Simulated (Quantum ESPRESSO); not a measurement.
# Angle-resolved view of monolayer H-MoS2, part 4 of 7

How far below the vacuum do the levels of monolayer H-MoS2 lie, and where along the normal do they sit?

From the literature, measured:
- Band energy, valence band maximum at K above that at Gamma: 0.16 eV (scanning tunnelling spectroscopy; monolayer grown on HOPG; 77 K; Difference of STS thresholds assigned to K and Gamma; monolayer on graphite). “Determination of band alignment in the single-layer MoS2/WSe2 heterojunction”, 2015, pmc:4518320.
- Spin–orbit splitting, valence band splitting at K: 144 meV (ARPES, EDC fit, hv=31 eV; MBE-grown epitaxial monolayer islands on graphene/Ir(111); 20 K; From a fit to the energy distribution curve at K; supported on graphene/Ir(111)). “Narrow photoluminescence peak of epitaxial MoS2 on graphene/Ir(111)”, 2018, arxiv:1809.01886.
- Band energy, energy difference between valence band at Gamma and VBM at K (VBM higher): 300 meV (nano-ARPES; CVD-grown monolayer transferred onto Au film, annealed in UHV; Gamma states hybridised with Au; band at Gamma hybridized with Au substrate and overlapping Au bulk states; about 100 meV mismatch with freestanding monolayer calculation). “Spectral functions of CVD grown MoS2 monolayers after chemical transfer onto Au surface”, 2020, arxiv:2008.02548.

Quantum ESPRESSO 7.5; DFT, PBEsol, plane waves, ultrasoft GBRV pseudopotentials, scalar-relativistic (the session's first sound run).

So far: The structure; Projected DOS and spectra; Relaxation; Self-consistent run; Planar potential and vacuum level.

## Step 6: Bands by layer

The bands are solved at chosen points on the fixed potential, and their plane-wave coefficients give each state's share by layer.

Input file bands.in:

```
&control
  calculation = 'bands'
  prefix = 'pes'
  outdir = './tmp'
  pseudo_dir = './pp'
  verbosity = 'high'
/
&system
  ibrav = 0
  nat = 3
  ntyp = 2
  ecutwfc = 40.0
  ecutrho = 200.0
  occupations = 'smearing'
  nbnd = 21
  smearing = 'fd'
  degauss = 0.00147
/
&electrons
  conv_thr = 1.8e-08
  mixing_beta = 0.3
  electron_maxstep = 120
  mixing_mode = 'local-TF'
  diago_full_acc = .true.
/
ATOMIC_SPECIES
S 32.0600 s_pbesol_v1.4.uspp.F.UPF
Mo 95.9500 mo_pbesol_v1.uspp.F.UPF
CELL_PARAMETERS angstrom
 3.168999940 0.000000000 0.000000000
 -1.584499970 2.744433170 0.000000000
 0.000000000 0.000000000 18.130295470
ATOMIC_POSITIONS crystal
S 0.666666670 0.333333330 0.585192230
Mo 0.333333330 0.666666670 0.500000000
S 0.666666670 0.333333330 0.414807770
K_POINTS crystal
48
 0.33333333 0.33333333 0.00000000 1
 0.31666667 0.31666667 0.00000000 1
 0.30000000 0.30000000 0.00000000 1
 0.28333333 0.28333333 0.00000000 1
 0.26666667 0.26666667 0.00000000 1
 0.25000000 0.25000000 0.00000000 1
 ! [... 40 more points ...]
 0.36666667 0.26666667 0.00000000 1
 0.35000000 0.30000000 0.00000000 1
```

Run with:

```console
$ OMP_NUM_THREADS=1 mpirun -n 4 pw.x -nk 4 -in bands.in > bands.out
```

Output:

```text
[banner, memory and clock lines left out]
Program PWSCF v.7.5 starts

          URL

     Atomic positions and unit cell read from directory:
     ./tmp/pes.save/

     Message from routine setup:
     using ibrav=0 with symmetry is DISCOURAGED, use correct ibrav instead

     G-vector sticks info

     bravais-lattice index     =            0
     lattice parameter (alat)  =       5.9885  a.u.
     unit-cell volume          =    1064.0851 (a.u.)^3
     number of atoms/cell      =            3
     number of atomic types    =            2
     number of electrons       =        26.00
     number of Kohn-Sham states=           21
     kinetic-energy cutoff     =      40.0000  Ry
     charge density cutoff     =     200.0000  Ry
     Exchange-correlation= SLA  PW   PSX  PSC
                           (   1   4  10   8   0   0   0)

     celldm(1)=   5.988542  celldm(2)=   0.000000  celldm(3)=   0.000000
     celldm(4)=   0.000000  celldm(5)=   0.000000  celldm(6)=   0.000000

     crystal axes: (cart. coord. in units of alat)
               a(1) = (   1.000000   0.000000   0.000000 )
               a(2) = (  -0.500000   0.866025   0.000000 )
               a(3) = (   0.000000   0.000000   5.721141 )

     reciprocal axes: (cart. coord. in units 2 pi/alat)
               b(1) = (  1.000000  0.577351 -0.000000 )
               b(2) = (  0.000000  1.154701  0.000000 )
               b(3) = (  0.000000 -0.000000  0.174790 )

     PseudoPot. # 1 for S  read from file:
     ./pp/s_pbesol_v1.4.uspp.F.UPF
     Pseudo is Ultrasoft + core correction, Zval =  6.0
     Generated by new atomic code, or converted to UPF format
     Using radial grid of  907 points,  6 beta functions with:
                l(1) =   0
                l(2) =   0
                l(3) =   1
                l(4) =   1
                l(5) =   2
                l(6) =   2
     Q(r) pseudized with  8 coefficients,  rinner =    1.300   1.300   1.300
                                                       1.300   1.300

     PseudoPot. # 2 for Mo read from file:
     ./pp/mo_pbesol_v1.uspp.F.UPF
     Pseudo is Ultrasoft + core correction, Zval = 14.0
     Generated by new atomic code, or converted to UPF format
     Using radial grid of  889 points,  6 beta functions with:
                l(1) =   0
                l(2) =   0
                l(3) =   1
                l(4) =   1
                l(5) =   2
                l(6) =   2
     Q(r) pseudized with  6 coefficients,  rinner =    1.000   1.000   1.000
                                                       1.000   1.000

     atomic species   valence    mass     pseudopotential
     S                 6.00    32.06000     S ( 1.00)
     Mo               14.00    95.95000     Mo( 1.00)

     12 Sym. Ops. (no inversion) found

                                    s                        frac. trans.

      isym =  1     identity

 cryst.   s( 1) = (     1          0          0      )
                  (     0          1          0      )
                  (     0          0          1      )

 cart.    s( 1) = (  1.0000000  0.0000000  0.0000000 )
                  (  0.0000000  1.0000000  0.0000000 )
                  (  0.0000000  0.0000000  1.0000000 )

      isym =  2     180 deg rotation - cart. axis [0,1,0]

 cryst.   s( 2) = (    -1          0          0      )
                  (     1          1          0      )
                  (     0          0         -1      )

 cart.    s( 2) = ( -1.0000000  0.0000000  0.0000000 )
                  (  0.0000000  1.0000000  0.0000000 )
                  (  0.0000000  0.0000000 -1.0000000 )

      isym =  3     120 deg rotation - cryst. axis [0,0,1]

 cryst.   s( 3) = (     0          1          0      )
                  (    -1         -1          0      )
                  (     0          0          1      )

 cart.    s( 3) = ( -0.5000000 -0.8660258  0.0000000 )
                  (  0.8660250 -0.5000000  0.0000000 )
                  (  0.0000000  0.0000000  1.0000000 )

      isym =  4     120 deg rotation - cryst. axis [0,0,-1]

 cryst.   s( 4) = (    -1         -1          0      )
                  (     1          0          0      )
                  (     0          0          1      )

 cart.    s( 4) = ( -0.5000000  0.8660258  0.0000000 )
                  ( -0.8660250 -0.5000000  0.0000000 )
                  (  0.0000000  0.0000000  1.0000000 )

      isym =  5     180 deg rotation - cryst. axis [1,-1,0]

 cryst.   s( 5) = (     0         -1          0      )
[...]
cart.    s( 5) = (  0.5000000 -0.8660258  0.0000000 )
[...]
isym =  6     180 deg rotation - cryst. axis [2,1,0]

 cryst.   s( 6) = (     1          1          0      )
[...]
cart.    s( 6) = (  0.5000000  0.8660258  0.0000000 )
[...]
isym =  7     inv. 180 deg rotation - cart. axis [0,0,1]

 cryst.   s( 7) = (     1          0          0      )
[...]
cart.    s( 7) = (  1.0000000  0.0000000  0.0000000 )
[...]
isym =  8     inv. 180 deg rotation - cart. axis [1,0,0]

 cryst.   s( 8) = (    -1          0          0      )
[...]
cart.    s( 8) = ( -1.0000000  0.0000000  0.0000000 )
[...]
isym =  9     inv.  60 deg rotation - cryst. axis [0,0,1]

 cryst.   s( 9) = (    -1         -1          0      )
[...]
cart.    s( 9) = ( -0.5000000  0.8660258  0.0000000 )
[...]
isym = 10     inv.  60 deg rotation - cryst. axis [0,0,-1]

 cryst.   s(10) = (     0          1          0      )
[...]
cart.    s(10) = ( -0.5000000 -0.8660258  0.0000000 )
[...]
isym = 11     inv. 180 deg rotation - cryst. axis [0,1,0]

 cryst.   s(11) = (     1          1          0      )
                  (     0         -1          0      )
                  (     0          0          1      )

 cart.    s(11) = (  0.5000000  0.8660258  0.0000000 )
                  (  0.8660250 -0.5000000  0.0000000 )
                  (  0.0000000  0.0000000  1.0000000 )

      isym = 12     inv. 180 deg rotation - cryst. axis [1,1,0]

 cryst.   s(12) = (     0         -1          0      )
                  (    -1          0          0      )
                  (     0          0          1      )

 cart.    s(12) = (  0.5000000 -0.8660258  0.0000000 )
                  ( -0.8660250 -0.5000000  0.0000000 )
                  (  0.0000000  0.0000000  1.0000000 )

   Cartesian axes

     site n.     atom                  positions (alat units)
         1        S      tau(   1) = (   0.5000000   0.2886750   3.3479673  )
[...]
k(   10) = (   0.1833333   0.3175428   0.0000000), wk =   0.0416667
        k(   11) = (   0.1666667   0.2886753   0.0000000), wk =   0.0416667
        k(   12) = (   0.1500000   0.2598077   0.0000000), wk =   0.0416667
        k(   13) = (   0.1333333   0.2309402   0.0000000), wk =   0.0416667
        k(   14) = (   0.1166667   0.2020727   0.0000000), wk =   0.0416667
        k(   15) = (   0.1000000   0.1732052   0.0000000), wk =   0.0416667
        k(   16) = (   0.0833333   0.1443376   0.0000000), wk =   0.0416667
[...]
cryst. coord.
[...]
k(   41) = (   0.4666667   0.0666667   0.0000000), wk =   0.0416667
        k(   42) = (   0.4500000   0.1000000   0.0000000), wk =   0.0416667
        k(   43) = (   0.4333333   0.1333333   0.0000000), wk =   0.0416667
        k(   44) = (   0.4166667   0.1666667   0.0000000), wk =   0.0416667
        k(   45) = (   0.4000000   0.2000000   0.0000000), wk =   0.0416667
        k(   46) = (   0.3833333   0.2333333   0.0000000), wk =   0.0416667
        k(   47) = (   0.3666667   0.2666667   0.0000000), wk =   0.0416667
        k(   48) = (   0.3500000   0.3000000   0.0000000), wk =   0.0416667

     Dense  grid:    50933 G-vectors     FFT dimensions: (  27,  27, 160)

     Smooth grid:    36161 G-vectors     FFT dimensions: (  25,  25, 144)

     Dynamical RAM for                 wfc:       1.46 MB

     Dynamical RAM for     wfc (w. buffer):       1.46 MB

     Dynamical RAM for           str. fact:       1.55 MB

     Dynamical RAM for           local pot:       0.00 MB

     Dynamical RAM for          nlocal pot:       3.75 MB

     Dynamical RAM for                qrad:       2.27 MB

     Dynamical RAM for          rho,v,vnew:       5.00 MB

     Dynamical RAM for           G-vectors:       3.19 MB

     Dynamical RAM for          h,s,v(r/c):       0.08 MB

     Dynamical RAM for          <psi|beta>:       0.02 MB

     Dynamical RAM for                 psi:       2.91 MB

     Dynamical RAM for                hpsi:       2.91 MB

     Dynamical RAM for                spsi:       2.91 MB

     Dynamical RAM for      wfcinit/wfcrot:       2.92 MB

     Dynamical RAM for           addusdens:      37.11 MB

     The potential is recalculated from file :
     ./tmp/pes.save/charge-density

     negative rho (up, down):  2.610E-03 0.000E+00
     Starting wfcs are   21 randomized atomic wfcs

     Band Structure Calculation
     Davidson diagonalization with overlap

     Computing kpt #:     1  of    12 on this pool

     Computing kpt #:     2  of    12 on this pool

     Computing kpt #:     3  of    12 on this pool

     Computing kpt #:     4  of    12 on this pool

     Computing kpt #:     5  of    12 on this pool

     Computing kpt #:     6  of    12 on this pool

     Computing kpt #:     7  of    12 on this pool

     Computing kpt #:     8  of    12 on this pool

     Computing kpt #:     9  of    12 on this pool

     Computing kpt #:    10  of    12 on this pool

     Computing kpt #:    11  of    12 on this pool

     Computing kpt #:    12  of    12 on this pool

     ethr =  6.92E-11,  avg # of iterations = 59.0

     End of band structure calculation

          k = 0.3333 0.5774 0.0000 (  4590 PWs)   bands (ev):

   -61.1966 -35.4979 -35.4498 -35.3325 -12.4430 -12.3609  -6.0171  -5.1506
    -4.6445  -4.0642  -3.3735  -2.5903  -0.5132   1.1799   2.6404   3.1775
     4.5256   6.7327   7.1239   9.0893   9.9866

          k = 0.3167 0.5485 0.0000 (  4600 PWs)   bands (ev):

   -61.1967 -35.5038 -35.4418 -35.3329 -12.4537 -12.3663  -5.9975  -5.2405
    -4.5501  -4.0433  -3.4007  -2.5594  -0.5453   1.2204   2.6508   3.1386
     4.5058   6.6983   7.2123   9.0429   9.8887

          k = 0.3000 0.5196 0.0000 (  4592 PWs)   bands (ev):

   -61.1973 -35.5138 -35.4249 -35.3340 -12.4879 -12.3831  -5.9373  -5.4005
    -4.3708  -3.9865  -3.4724  -2.4737  -0.6360   1.3313   2.6735   3.0212
     4.4541   6.6926   7.3804   8.9033   9.6134

          k = 0.2833 0.4907 0.0000 (  4590 PWs)   bands (ev):

   -61.1983 -35.5213 -35.4054 -35.3360 -12.5482 -12.4113  -5.8355  -5.5439
    -4.2165  -3.8734  -3.5656  -2.3523  -0.7635   1.4815   2.6945   2.8383
     4.3846   6.7623   7.5680   8.6914   9.2357

          k = 0.2667 0.4619 0.0000 (  4578 PWs)   bands (ev):

   -61.1997 -35.5242 -35.3851 -35.3389 -12.6353 -12.4506  -5.6929  -5.6476
    -4.1361  -3.6854  -3.6603  -2.2126  -0.9024   1.6324   2.6171   2.6995
     4.3110   6.8962   7.7469   8.4316   8.8391

          k = 0.2500 0.4330 0.0000 (  4560 PWs)   bands (ev):

   -61.2016 -35.5218 -35.3647 -35.3427 -12.7482 -12.4997  -5.7062  -5.5120
    -4.1118  -3.7431  -3.4567  -2.0663  -1.0331   1.7450   2.3958   2.6773
     4.2430   7.0662   7.8463   8.1388   8.5074

          k = 0.2333 0.4041 0.0000 (  4570 PWs)   bands (ev):

   -61.2040 -35.5136 -35.3474 -35.3448 -12.8840 -12.5571  -5.7211  -5.2965
    -4.1249  -3.8052  -3.2184  -1.9219  -1.1432   1.7747   2.2277   2.6236
     4.1819   7.2087   7.7695   7.8233   8.3014

          k = 0.2167 0.3753 0.0000 (  4566 PWs)   bands (ev):

   -61.2067 -35.4999 -35.3529 -35.3256 -13.0385 -12.6208  -5.6980  -5.0516
    -4.1681  -3.8401  -2.9865  -1.7855  -1.2278   1.7009   2.1514   2.5416
     4.1205   7.1349   7.4967   7.7423   8.1175

          k = 0.2000 0.3464 0.0000 (  4542 PWs)   bands (ev):

[...]
4.0464   6.8514   7.1706   7.6975   8.0974

          k = 0.1833 0.3175 0.0000 (  4546 PWs)   bands (ev):

[...]
3.9482   6.5287   6.8540   7.4588   8.3053

          k = 0.1667 0.2887 0.0000 (  4540 PWs)   bands (ev):

[...]
3.8197   6.2145   6.5530   7.1945   8.3619

          k = 0.1500 0.2598 0.0000 (  4542 PWs)   bands (ev):

[...]
3.6612   5.9214   6.2719   6.9385   8.1736

          k = 0.1333 0.2309 0.0000 (  4524 PWs)   bands (ev):

[...]
3.4778   5.6542   6.0139   6.6990   7.9761

          k = 0.1167 0.2021 0.0000 (  4522 PWs)   bands (ev):

[...]
3.2787   5.4151   5.7814   6.4791   7.7847

          k = 0.1000 0.1732 0.0000 (  4516 PWs)   bands (ev):

[...]
3.0746   5.2051   5.5765   6.2798   7.5138

          k = 0.0833 0.1443 0.0000 (  4522 PWs)   bands (ev):

[...]
2.8769   5.0247   5.4008   6.1000   7.0642

[...]
k = 0.4667 0.3464 0.0000 (  4560 PWs)   bands (ev):

[...]
3.7756   5.7265   7.6799   8.0041   8.5619

          k = 0.4500 0.3753 0.0000 (  4580 PWs)   bands (ev):

[...]
3.7186   5.8180   8.0378   8.2406   8.6050

          k = 0.4333 0.4041 0.0000 (  4576 PWs)   bands (ev):

[...]
3.8453   5.9319   8.4471   8.5239   8.6875

          k = 0.4167 0.4330 0.0000 (  4582 PWs)   bands (ev):

[...]
4.0082   6.0624   8.6471   8.6755   8.9420

          k = 0.4000 0.4619 0.0000 (  4590 PWs)   bands (ev):

   -61.1985 -35.5491 -35.3744 -35.3364 -12.5531 -12.4235  -5.8002  -5.7709
    -4.4629  -3.5991  -3.2387  -2.3662  -0.7619   1.5692   2.7794   2.9262
     4.1732   6.2062   8.2843   8.7728   9.1920

          k = 0.3833 0.4907 0.0000 (  4594 PWs)   bands (ev):

   -61.1978 -35.5344 -35.3984 -35.3349 -12.5120 -12.3995  -5.8683  -5.6178
    -4.4443  -3.5883  -3.5305  -2.4286  -0.6880   1.4398   2.7931   2.9237
     4.3203   6.3602   7.8860   8.8696   9.4649

          k = 0.3667 0.5196 0.0000 (  4590 PWs)   bands (ev):

   -61.1971 -35.5189 -35.4216 -35.3337 -12.4768 -12.3795  -5.9470  -5.4251
    -4.4665  -3.8718  -3.4584  -2.5004  -0.6085   1.3141   2.7033   3.0512
     4.4337   6.5184   7.5249   8.9684   9.7114

          k = 0.3500 0.5485 0.0000 (  4594 PWs)   bands (ev):

   -61.1967 -35.5047 -35.4411 -35.3328 -12.4523 -12.3659  -5.9987  -5.2437
    -4.5630  -4.0279  -3.3985  -2.5633  -0.5413   1.2177   2.6546   3.1428
     4.5031   6.6636   7.2429   9.0525   9.9048

     XML data file, pseudopotentials, collected wavefunctions

                                        0.00s GPU  (     732 calls)
```

Run time: 10 s. Hardware: 4 MPI ranks of AMD EPYC 9R45, shared host.

A(k,E), total over k along the path and E. Zero: valence-band maximum.

Ten even steps from '_' (0.02 eV⁻¹) to '@' (5.31 eV⁻¹), each cell a mean:
```
____________..::..________________..::::::::------==..______
----::..________::::..........::::....::::..________::==----
::::--==----::....--##@@@@@@%%++::::::..__..::::::::::..::::
______------==++##**==::..::--++**++++++++==------::..______
..::::....::--::..________________..........________..::::..
..________________________________________________________..
____________________________________________________________
____________________________________________________________
::::..__________..::::::::::::::::________________..::::::::
____..::::::--==--..__________....::::....::----::::..______
______..::--::....::::::::::--::::----====--::::::__________
__..::::..__....__..::==##++--::__::--==----::::--==--::..__
::..____..::::::==++--::..::--==++--..____________..::..::::
::::..::::____::----==++++++++==....::::..__________..::::::
::--++==------------..______..----::____..::::::::::::----::
------::--==++--::______________..--++--::::........::::::--
::..____..::________________________..::--::::::::::......--
::::..::::..::..__________________....____::::::::::....::::
::--==--::::....::::::..____..::::::::::::..______..==++--::
____________________..::::::..____________::::::::::..______
____________________________________________________________
____________________________________________________________
```
Columns: k along the path (Å⁻¹) from 0 to 3.13; rows upwards: E (eV) from -7.14 to 4.17.

A(k,E), top over k along the path and E. Zero: valence-band maximum.

Values in eV⁻¹, 12 rows by 16 columns, each cell a mean:
```
0.17 0.08 0.05 0.15 0.26 0.11 0.12 0.09 0.19 0.28 0.34 0.26 0.24 0.36 0.26 0.17
0.26 0.31 0.32 0.37 0.53 0.99 1.08 1.07 0.79 0.45 0.25 0.17 0.12 0.12 0.16 0.26
0.06 0.11 0.19 0.28 0.27 0.08 0.05 0.06 0.15 0.27 0.23 0.10 0.05 0.06 0.07 0.06
0.02 0.01 0.02 0.02 0.02 0.03 0.03 0.03 0.02 0.02 0.02 0.01 0.01 0.01 0.01 0.02
0.11 0.08 0.03 0.04 0.17 0.22 0.22 0.22 0.21 0.07 0.02 0.03 0.05 0.11 0.12 0.11
0.02 0.10 0.40 0.48 0.38 0.29 0.19 0.26 0.33 0.44 0.38 0.44 0.45 0.20 0.04 0.02
0.30 0.31 0.20 0.25 0.24 0.35 0.53 0.43 0.31 0.30 0.36 0.33 0.33 0.50 0.39 0.30
0.42 0.51 0.33 0.25 0.40 0.36 0.24 0.29 0.36 0.23 0.22 0.21 0.19 0.23 0.53 0.44
0.51 0.40 0.46 0.48 0.19 0.03 0.02 0.02 0.11 0.40 0.45 0.29 0.26 0.27 0.28 0.49
0.35 0.36 0.34 0.21 0.15 0.03 0.02 0.02 0.08 0.18 0.20 0.33 0.35 0.32 0.26 0.35
0.23 0.17 0.09 0.04 0.09 0.19 0.20 0.20 0.15 0.05 0.15 0.25 0.28 0.29 0.31 0.23
0.01 0.01 0.01 0.01 0.01 0.01 0.01 0.01 0.01 0.01 0.01 0.02 0.03 0.02 0.01 0.01
```
Columns: k along the path (Å⁻¹) from 0 to 3.13; rows upwards: E (eV) from -7.14 to 4.17.

[end of part 4 of 7]

[Logs are printed without paths, hosts, clocks, repeated set-up lines and the standing remarks that a program may print on its own settings, such as how far it seeks lower states.]

[Hosts, paths, dates, database ids (printed as entryN), source tags and the programs' standing remarks are cut or masked in the printed files.]

[Maps of the electrostatic potential energy from the unnamed code leave out the sawtooth potential of an applied field or a dipole correction, so their vacuum need not be flat; work functions include it.]
